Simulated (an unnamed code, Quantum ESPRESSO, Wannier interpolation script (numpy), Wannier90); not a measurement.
## Spin Hall response of CdTe

Aim: the intrinsic spin Hall conductivity of CdTe and its change with filling.

Program: the unnamed code. Level of theory: PBE, plane waves, spinors with spin–orbit coupling; Wannier interpolation. Results are calculated unless marked as measured.

Report form: the programs' logs are mostly left out.

### Step 1. Starting point

The structure is hexagonal, space group P6_3mc (No. 186). Conventional cell: a = 4.633 Å, b = 4.633 Å, c = 7.602 Å, α = 90.00°, β = 90.00°, γ = 120.00°. Nearest to Cd lie 4 Te at 2.84 to 2.85 Å. Te has 4 Cd at 2.84 to 2.85 Å nearest. Farther neighbours and most contacts between anions are not listed.

The cell is taken from the Materials Project. The cell comes from a database of computed structures and need not be a phase that has been made.

### Step 2. The state with spin–orbit coupling

Without spin–orbit coupling the spin Hall conductivity of a non-magnetic crystal vanishes, so the run uses two-component states. It also sets the energy scale for the windows of the Wannier step. A path through the zone is solved too, as a test for the model.

Input file input.yaml:

```yaml
crystal:
  lattice:
    - [4.6332671542, 0.0, 0.0]
    - [-2.3166335771, 4.012527058, 0.0]
    - [0.0, 0.0, 7.60243218]
  atoms:
    - { symbol: Cd, position: [0.33333333, 0.66666667, 0.00036456] }
    - { symbol: Cd, position: [0.66666667, 0.33333333, 0.50036456] }
    - { symbol: Te, position: [0.33333333, 0.66666667, 0.37463544] }
    - { symbol: Te, position: [0.66666667, 0.33333333, 0.87463544] }
kpoints:
  mp_grid: { grid: [4, 4, 3] }
  band_path:
    path:
      - [0.0, 0.0, 0.0]
      - [0.5, 0.0, 0.0]
      - [0.3333333333, 0.3333333333, 0.0]
      - [0.0, 0.0, 0.0]
      - [0.0, 0.0, 0.5]
      - [0.5, 0.0, 0.5]
    npoints: 15
scf:
  occupations: { method: fermi_dirac, width: 0.05 }
  n_extra_bands: 6
  max_iter: 120
hamiltonian:
  xc: pbe
  pseudopotentials: { kind: nc_fr }
magnetization:
  noncollinear: true
  spin_orbit: true
basis:
  ecutwfc: 970.0
output:
  write_bands: true
  eigenvalues: true
checkpoint:
  write: ck
```

Started as:

```bash
> dft run input.yaml --threads 4 --pin off --max-ram 9216MiB --backend cpu --events-out ev --progress --plain --runs-dir out
```

Wall time 1.9 min (4 threads of Arm Neoverse V2, shared host); peak memory 3.5 GiB.

This step gave:

```yaml
fermi_energy: 7.650 eV
gap_the_smaller_of_mesh_and_path: 0.419 eV
```

The run, held to time reversal, converged; its Fermi energy lies at 7.65 eV on this program's zero.

The cutoff lies under the one recommended for these potentials, to save time; total energies need not be converged at it.

### Step 3. Overlaps and projections

The dense sums are done on a tight-binding model made from this coarse mesh. The frozen window covers the Fermi energy, where the model has to be best; the outer window reaches high to give the trial orbitals states to project on.

Trial orbitals: Cd 5s, Cd 4d, Te 5s and Te 5p (40 spinor functions). The windows are counted from the Fermi energy of the run before: outer to 10.0 eV above it, frozen to 0.8 eV.

input.yaml, the sections that differ from step 2:

```yaml
kpoints:
  mp_grid: { grid: [4, 4, 3] }
checkpoint:
  read: ck
  post_process_only: true
output:
  wannier:
    kmesh: [3, 3, 3]
    projections:
      - { species: Cd, l: s, shell: 5 }
      - { species: Cd, l: d, shell: 4 }
      - { species: Te, l: s, shell: 5 }
      - { species: Te, l: p, shell: 5 }
    seedname: w
    disentanglement:
      window: [-3.96, 17.64]
      frozen_window: [-3.96, 8.43]
      conv_tol: 1.0e-07
      mix: 1.0
    minimise: true
    conv_tol: 1.0e-05
    max_iter: 1500
    write_tb: true
# crystal, scf, hamiltonian, magnetization, basis: as in step 2
```

Elapsed: 85 s, on 4 threads; peak memory 2.2 GiB.

Numbers from this step:

```
gauge-invariant spread                         : 45.52 Å²
total spread                                   : 53.10 Å²
line searches of the spread                    : 63
subspace iterations                            : 218
mean miss of frozen states between mesh points : 0.007412 eV
```

The run warns that some states missed the solver's threshold; the test on the path below shows whether that reached the model.

### Step 4. Sums over the zone

The spin Berry curvature peaks sharply where spin–orbit coupling splits states near the Fermi energy, so the sum is repeated on finer meshes, and a temperature smooths the occupation step.

A script picks the subspace from the projections, lowers the spread by a short descent, and takes spin and orbital operators from the orthonormalised projections. Pairs of states closer than 0.02 eV are damped in the spin and orbital sums (the key broadening serves the optics alone). Meshes are rounded to multiples of the Wannier mesh, and the results are averaged over the point group, which imposes its zeros and equalities. The tops of the windows are set anew from the energies on the Wannier mesh. 

Input file berry.in:

```
seed = w
model = projections
fermi_energy = 7.64134
temperature = 100
threads = 4
meshes = 21 21 21  42 42 42  63 63 63
reduce_mesh = true
outer_window = -3.96 16.40
frozen_window = -3.96 8.68
subspace_iterations = 15
spread_steps = 150
start = atomic
broadening = 0.05
plane = -0.5 -0.0 -0.5  1 0 0  0 0 1
plane_points = 61
bands_file = bands.tsv
path = 0 0 0  0.5 -0 0  0.33333333 0.33333333 0  0 0 0  0 0 0.5  0.5 -0 0.5
check_window = 1.24
```

Started as:

```bash
> python berry.py berry.in
```

Wall time 33 s (4 threads); peak memory 0.23 GiB; 1.7 min of CPU time.

The model misses the run's bands near the Fermi energy by more than 50 meV r.m.s. or 400 meV, so its sums are not taken as properties.

Numbers from this step:

* least singular value of the projections: 0.5354
* miss along the path near the Fermi energy, r.m.s.: 0.1245 eV
* miss along the path near the Fermi energy, largest: 0.8536 eV

### Step 5. A variant

One choice of the model is changed to see whether the results hang on it: a narrow outer window.

Input file berry.in:

```
seed = w
model = projections
fermi_energy = 7.64134
temperature = 100
threads = 4
meshes = 21 21 21  42 42 42
reduce_mesh = true
frozen_window = -3.96 8.68
subspace_iterations = 15
spread_steps = 150
start = atomic
broadening = 0.05
outer_window = -3.96 11.58
bands_file = bands.tsv
path = 0 0 0  0.5 -0 0  0.33333333 0.33333333 0  0 0 0  0 0 0.5  0.5 -0 0.5
check_window = 1.24
```

Started as:

```bash
> python berry.py berry.in
```

It took 16 s on 4 threads; peak memory 0.23 GiB.

Read from the output:

```yaml
gauge_invariant_spread: 54.27 Å²
miss_along_the_path_near_the_fermi_energy_r_m_s: 0.07103 eV
miss_along_the_path_near_the_fermi_energy_largest: 0.4044 eV
total_spread: 69.48 Å²
```

The miss along the path goes from 124 to 71 meV r.m.s. That is beyond the limits, so its sums don't count.

### Step 6. A changed input

One choice of the model is changed to see whether the results hang on it: no averaging over the point group.

berry.in, as its differences from that of step 5:

```diff
@@ -5,4 +5,4 @@
 threads = 4
-meshes = 21 21 21  42 42 42
-reduce_mesh = true
+meshes = 21 21 21
+outer_window = -3.96 16.40
 frozen_window = -3.96 8.68
@@ -12,3 +12,4 @@
 broadening = 0.05
-outer_window = -3.96 11.58
+symmetrise = false
+reduce_mesh = false
 bands_file = bands.tsv
```

Started as:

```bash
> python berry.py berry.in
```

The job ended after 13 s (4 threads; peak memory 0.23 GiB; 35 s of CPU time).

This step gave:

```yaml
gauge_invariant_spread: 45.38 Å²
miss_along_the_path_near_the_fermi_energy_r_m_s: 0.1245 eV
miss_along_the_path_near_the_fermi_energy_largest: 0.8536 eV
total_spread: 53.30 Å²
```

The miss along the path goes from 124 to 124 meV r.m.s. That is beyond the limits, so its sums don't count.

### Step 7. Summary of results

| Property | Result |
| --- | --- |
| Hall conductivities | none obtained |

What this shows: No Hall value is taken from this chain: the model missed its limits, as told above.

[Logs and program files are shortened in this print: banners, set-up blocks, solver, clock and traceback lines can be left out without a mark of their own.]

[Logs are printed without paths, hosts, clocks, repeated set-up lines and the standing remarks that a program may print on its own settings, such as how far it seeks lower states.]

[Hosts, paths, dates, database ids (printed as entryN), source tags and the programs' standing remarks are cut or masked in the printed files.]

[Where a cell is said to come from a database of computed structures, the database is the Materials Project.]

[Lattice constants of own cells that a recipe calls measured were typed without a cited source.]

[This study's Quantum ESPRESSO runs used version 7.5.]
